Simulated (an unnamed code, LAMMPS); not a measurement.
## Amorphous 43Bi2O3-57BaO (mol %) (99 atoms): a reference run and its variants

Density of this cell: 7.91 g/cm³. The cell holds 99 atoms: 26 Bi, 17 Ba and 56 O. Its edges and angles: a = 12.206 Å, b = 12.206 Å, c = 12.206 Å, α = 90.0°, β = 90.0°, γ = 90.0°. 99 atoms (26 Gd, 17 Ba, 56 O) placed at random at 7.09 g/cm³, melted at 5000 K for 10 ps at fixed volume with the Morse and Coulomb pair potential with partial charges (Pedone, Malavasi, Menziani, Cormack and Segre, J. Phys. Chem. B 110, 11780 (2006)). Quenched from 5000 K to 300 K at 50 K/ps and fixed volume, held 5 ps, then minimised at fixed cell. Then Gd was replaced by Bi and the cell scaled by 1.02 (the potential has no terms for the new elements, so the cell is a start for a DFT relaxation).

Geometry: as in the input.

Reference run: Kohn-Sham DFT, PBE, PAW (set soft_2), plane waves (unnamed code), cutoff 420 eV, Γ point, gaussian smearing of 0.05 eV.

| Item | Value |
| --- | --- |
| r.m.s. force component | 0.5265 eV/Å |
| pressure | 4.64 GPa |
| gap (highest filled to lowest empty level) | 1.401 eV |
| SCF cycles | 11 |
| time | 61 s on 4 threads of Arm Neoverse V1, shared host |

Q: Estimate how much each variant changes the results, and its time and memory.
- cutoff 600 eV
- functional r2SCAN (500 eV)
- accuracy high
- rPW86 exchange with PBE correlation+rVV10
- k-mesh 2×2×2
- support functions medium

Differences are against the plane-wave reference (Kohn-Sham DFT, PBE, PAW (set soft_2), plane waves), whose r.m.s. force component is 0.527 eV/Å. Energies are set beside the reference only for runs with its functional, potentials and electron count. The program adds a Pulay correction for the finite basis to its stress, so pressure follows the cutoff otherwise than in a code without one. Times are for 4 threads of Arm Neoverse V1, shared host. The reference's time includes ELF and grids, which some other runs skip.

| run | Δ force, r.m.s. (meV/Å) | share of r.m.s. force (%) | Δ energy (meV/atom) | Δ pressure (GPa) | Δ gap (eV) | cycles | time | host memory (GiB) |
| --- | --- | --- | --- | --- | --- | --- | --- | --- |
| reference | - | - | - | - | - | 11 | 61 s | 2.9 |
| cutoff 600 eV | 0.902 | 0.171 | -3.77 | -0.0097 | -1.0e-4 | 11 | 88 s | 4.4 |
| functional r2SCAN (500 eV) | 66.0 | 12.5 | - | -2.60 | 0.22 | 11 | 1.9 min | 5.3 |
| accuracy high | 0.013 | 0.0024 | 0 | 0 | 0 | 15 | 73 s | 2.9 |
| rPW86 exchange with PBE correlation+rVV10 | 75.1 | 14.3 | - | 0.871 | -0.0389 | 12 | 78 s | 3.4 |
| k-mesh 2×2×2 | 16.8 | 3.20 | -0.254 | -0.0057 | -0.0552 | 11 | 9.6 min | 11 |
| support functions medium | 1.38 | 0.262 | -4.58 | 7.0e-4 | 0.001 | 18 | 5.5 min | 4.8 |

Among the changes of functional, dispersion, potentials or spin set against this reference, rPW86 exchange with PBE correlation+rVV10 moves the forces most, by 75 meV/Å r.m.s. (14 %). Among numerical settings the force difference runs from 0.013 meV/Å (accuracy high) to 17 meV/Å (k-mesh 2×2×2). The tighter setting k-mesh 2×2×2 moves forces by 3.2 %, so the reference isn't converged in that respect. At 99 atoms the run with support functions medium takes roughly 5.4 times the time of plane waves (whose run also made extra analyses, so the like-for-like ratio is larger), in 18 SCF cycles against 11. In energy the support functions at preset levels lie below plane waves at 420 eV. Their grid holds more waves than that cutoff, so part of the difference is likely the reference's own basis error. 

[Hosts, paths, dates, database ids (printed as entryN), source tags and the programs' standing remarks are cut or masked in the printed files.]
